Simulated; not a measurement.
# TePtSe (model structure): what the settings do to the optical spectrum, part 2 of 2

Aim: to see which settings the spectrum of TePtSe (model structure) depends on, and what each costs. The structure is a model built here, which may or may not match a known phase.

DFT, PBE, plane-wave PAW, default files, scalar-relativistic, independent-particle optical response without local fields.

So far. Step 4 (Line width, 0.03 eV): The static polarisability stays at 10.6 Å, the least direct gap stays at 1.22 eV, the onset stays at 1.22 eV and the strongest peak goes from 5.61 to 5.62 eV, at about the same cost. Step 5 (Spin-orbit coupling): The static polarisability goes from 10.6 to 10.7 Å, the least direct gap goes from 1.22 to 1.07 eV, the onset goes from 1.22 to 1.07 eV and the strongest peak goes from 5.61 to 5.75 eV, at 7.8 times the base run's time.

### 7. Scissors of 1 eV (continued)

The absorbance of the free sheet has structure finer than the step of the table below, so its rows give means over 0.5 eV, whole bins alone (the curve runs from 0 to 12 eV). Peaks (eV: height): base run 1.50: 16.9, 2.60: 16.1, 5.60: 20.0, 10.95: 12.8; scissors of 1 eV 2.50: 24.9, 3.60: 20.9, 6.60: 22.6.

The runs together. Absorbance of the free sheet against photon energy; means over each step:

| photon energy (eV) | base run (%) | scissors of 1 eV (%) |
| --- | --- | --- |
| 0.5 | 0 | 0 |
| 1.0 | 1.62 | 0 |
| 1.5 | 14.5 | 0 |
| 2.0 | 12.1 | 2.78 |
| 2.5 | 13.0 | 21.7 |
| 3.0 | 10.3 | 17.1 |
| 3.5 | 9.22 | 17.2 |
| 4.0 | 6.51 | 13.3 |
| 4.5 | 6.07 | 11.5 |
| 5.0 | 9.87 | 8.00 |
| 5.5 | 17.2 | 7.31 |
| 6.0 | 14.5 | 11.6 |
| 6.5 | 11.0 | 19.7 |
| 7.0 | 5.59 | 16.5 |
| 7.5 | 5.31 | 12.4 |
| 8.0 | 5.02 | 6.33 |
| 8.5 | 5.70 | 5.97 |
| 9.0 | 7.83 | 5.61 |
| 9.5 | 7.06 | 6.32 |
| 10.0 | 8.61 | 8.62 |
| 10.5 | 9.91 | 7.74 |
| 11.0 | 10.5 | 9.39 |
| 11.5 | 9.38 | 10.7 |

The static polarisability goes from 10.6 to 7.31 Å, the least direct gap goes from 1.22 to 2.22 eV, the onset goes from 1.22 to 2.22 eV and the strongest peak, at 5.61 eV before, now lies at 2.52 eV, at about the same cost.

### 8. Functional PBEsol

Another local or semilocal functional on the same cell shows how much of the result is the choice of functional.

This step: DFT, PBEsol, plane-wave PAW, default files, scalar-relativistic, independent-particle optical response without local fields.

The input, input.yaml:

```yaml
crystal:
  lattice:
    - [3.8924600384, 0.0, 0.0]
    - [-1.9462300192, 3.3709692764, 0.0]
    - [0.0, 0.0, 28.7964945828]
  atoms:
    - { symbol: Pt, position: [0.3333333333, 0.6666666667, 0.3243405876] }
    - { symbol: Te, position: [0.6666666667, 0.3333333333, 0.2754630999] }
    - { symbol: Se, position: [0.0, 0.0, 0.3690902839] }
  periodic: [true, true, false]
kpoints:
  mp_grid: { grid: [8, 8, 1] }
scf:
  occupations: { method: fixed }
hamiltonian:
  xc: pbesol
  pseudopotentials: { kind: paw }
output:
  optics:
    e_range: [0, 12]
    de: 0.05
    sigma: 0.1
    nscf_kmesh: { grid: [15, 15, 1] }
    bands: { spectra_wanted_up_to: 12 }
```

Run with:

```
> dft run input.yaml --threads 4 --pin off --max-ram 8192MiB --backend cpu --events-out ev --progress --plain --runs-dir out
```

Numbers of over 12 decimals in the logs are rounded to 6 here.

Log:

```text
[...]
Crystal: 3 atoms, lattice volume = 377.849 Å³
Basis set: ecut = 420 eV, 7441 PW (Γ)
Bands: 30, of which v1, the nominal top of the filled ones, is band 25 counted from 1 (24 counted from 0)
[...]
k-points: 10 of 64 (time reversal used)
[...]
SCF 1 converged in 13 iterations: F = -24710.451414 eV  dr2 = 3.72e-12
[...]
SCF converged after 13 iterations
Free energy (F): -24710.451414 eV
[...]
Fermi energy:    -5.294356 eV
[...]
(head of the table of spectra)
# eps_inf(xx yy zz) = 5.771691 5.771691 2.799129
# eps_inf_bands = all
# eps_inf_summed_bands(xx yy zz) = 5.734494 5.734494 2.760115
# eps_inf_completed(xx yy zz) = 5.771691 5.771691 2.799129
# k_sum = mesh_cells
# eps2_relative_error = 0.0012
# eps_inf_relative_error = 0.0038
# f_sum_n_eff(xx yy zz) = 22.078837 22.078837 21.793355 of n_electrons = 50.000000
# f_sum_n_eff_momentum_only(xx yy zz) = 16.824211 16.824211 16.569413
# n_bands = 71
# n_bands_set_by = photon_energy
# valid_up_to_ev = 18.010056
# evaluated_top_ev = 118.400000
# all_electron_strengths = true
# band_completion = completed
# lanczos_steps = 9
# wanted_up_to_ev = 12.000000
# change_inside_cells = 0.0003 (estimated)
```

The job ended after 34 s (4 threads of Intel Xeon 6975P-C (Granite Rapids), shared host; peak memory 1.4 GiB).

Numbers from this step:

| Quantity | Value |
| --- | --- |
| static polarisability along x | 10.93 Å |
| onset (0.5 % absorbance, or the direct gap if higher) | 1.191 eV |
| strongest absorbance peak | 5.584 eV |
| peak absorbance | 20.08 % |
| least direct gap on the mesh | 1.191 eV |
| bands summed | 71 |
| spectra valid up to | 18.01 eV |
| program's estimate of the k-sum error in Im epsilon | 0.12 % |
| electrons in the f-sum | 22.08 |

The absorbance of the free sheet has structure finer than the step of the table below, so its rows give means over 0.25 eV, whole bins alone (the curve runs from 0 to 12 eV). Peaks (eV: height): base run 1.500: 16.9, 2.600: 16.1, 5.600: 20.0, 10.950: 12.8; functional PBEsol 1.500: 17.1, 2.550: 16.0, 5.600: 20.0, 10.950: 13.0.

The runs together. Absorbance of the free sheet against photon energy; means over each step:

| photon energy (eV) | base run (%) | functional PBEsol (%) |
| --- | --- | --- |
| 0.75 | 0 | 5.3e-5 |
| 1.00 | 0.402 | 0.749 |
| 1.25 | 8.54 | 9.74 |
| 1.50 | 15.7 | 15.9 |
| 1.75 | 14.8 | 14.6 |
| 2.00 | 12.2 | 11.7 |
| 2.25 | 9.45 | 9.29 |
| 2.50 | 14.1 | 14.3 |
| 2.75 | 13.3 | 12.9 |
| 3.00 | 10.1 | 9.83 |
| 3.25 | 9.48 | 9.41 |
| 3.50 | 9.98 | 9.93 |
| 3.75 | 6.86 | 6.85 |
| 4.00 | 6.90 | 6.83 |
| 4.25 | 5.73 | 6.05 |
| 4.50 | 5.53 | 5.77 |
| 4.75 | 7.74 | 8.27 |
| 5.00 | 9.34 | 9.88 |
| 5.25 | 13.9 | 14.8 |
| 5.50 | 17.9 | 18.4 |
| 5.75 | 16.3 | 15.6 |
| 6.00 | 14.6 | 14.2 |
| 6.25 | 13.5 | 13.5 |
| 6.50 | 10.9 | 10.4 |
| 6.75 | 7.96 | 8.00 |
| 7.00 | 5.34 | 5.43 |
| 7.25 | 5.30 | 5.28 |
| 7.50 | 5.51 | 5.38 |
| 7.75 | 4.75 | 4.80 |
| 8.00 | 5.01 | 5.19 |
| 8.25 | 5.20 | 5.26 |
| 8.50 | 5.62 | 5.69 |
| 8.75 | 6.73 | 6.85 |
| 9.00 | 8.03 | 8.13 |
| 9.25 | 8.05 | 8.16 |
| 9.50 | 6.89 | 6.90 |
| 9.75 | 7.25 | 7.31 |
| 10.00 | 8.32 | 8.52 |
| 10.25 | 10.4 | 10.4 |
| 10.50 | 9.82 | 9.63 |
| 10.75 | 9.53 | 9.88 |
| 11.00 | 11.5 | 11.6 |
| 11.25 | 9.72 | 9.64 |
| 11.50 | 9.69 | 9.46 |
| 11.75 | 7.47 | 7.26 |

The static polarisability goes from 10.6 to 10.9 Å, the least direct gap goes from 1.22 to 1.19 eV, the onset goes from 1.22 to 1.19 eV and the strongest peak goes from 5.61 to 5.58 eV, at about the same cost.

### 9. Cost and result

Missteps, static runs and runs along another axis are left out of this table.

Times are for 4 threads of Intel Xeon 6975P-C (Granite Rapids), shared host. Results by setting:

| no. | run | static polarisability along x (Å) | onset (0.5 % absorbance, or the direct gap if higher) (eV) | strongest absorbance peak (eV) | time | memory (GiB) |
| --- | --- | --- | --- | --- | --- | --- |
| 1 | spectrum | 10.63 | 1.222 | 5.610 | 33 s | 1.5 |
| 2 | line width, 0.03 eV | 10.62 | 1.222 | 5.622 | 37 s | 1.4 |
| 3 | spin-orbit coupling | 10.67 | 1.068 | 5.753 | 4.3 min | 3.8 |
| 4 | scissors of 1 eV | 7.315 | 2.222 | 2.517 | 33 s | 1.4 |
| 5 | functional PBEsol | 10.93 | 1.191 | 5.584 | 34 s | 1.4 |

### 10. What came out

* static polarisability along x: 10.6 Å
* onset (0.5 % absorbance, or the direct gap if higher): 1.22 eV
* strongest absorbance peak: 5.61 eV
* peak absorbance: 20.0 %

In words: The static polarisability, missteps apart, moves most in “scissors of 1 eV” (-31 %) and “functional PBEsol” (+3 %). It changes by under 1 % in “spin-orbit coupling” and “line width, 0.03 eV”. Lines 0.1 eV wide carry a tail of absorption under the direct gap, past the threshold already at 1.06 eV. Across the runs of step 9 the static polarisability along x runs from 7.31 Å (scissors of 1 eV) to 10.9 Å (functional PBEsol), while the wall time spans a factor of 7.8. Excitons and phonon-assisted transitions are missing, and so are local fields; PBE gaps are as a rule too small, which pulls the onset down and the polarisability up. In the base run ε includes the program's bounded estimate of what the bands above those summed add. Spin-orbit coupling is left out of the base run although heavy atoms are present. In the base run the cell is 28.8 Å high, and the in-plane polarisability is (ε − 1) times that height over 4π; a run in another cell uses its own height.

[Logs are printed without paths, hosts, clocks, repeated set-up lines and the standing remarks that a program may print on its own settings, such as how far it seeks lower states.]

[Hosts, paths, dates, database ids (printed as entryN), source tags and the programs' standing remarks are cut or masked in the printed files.]
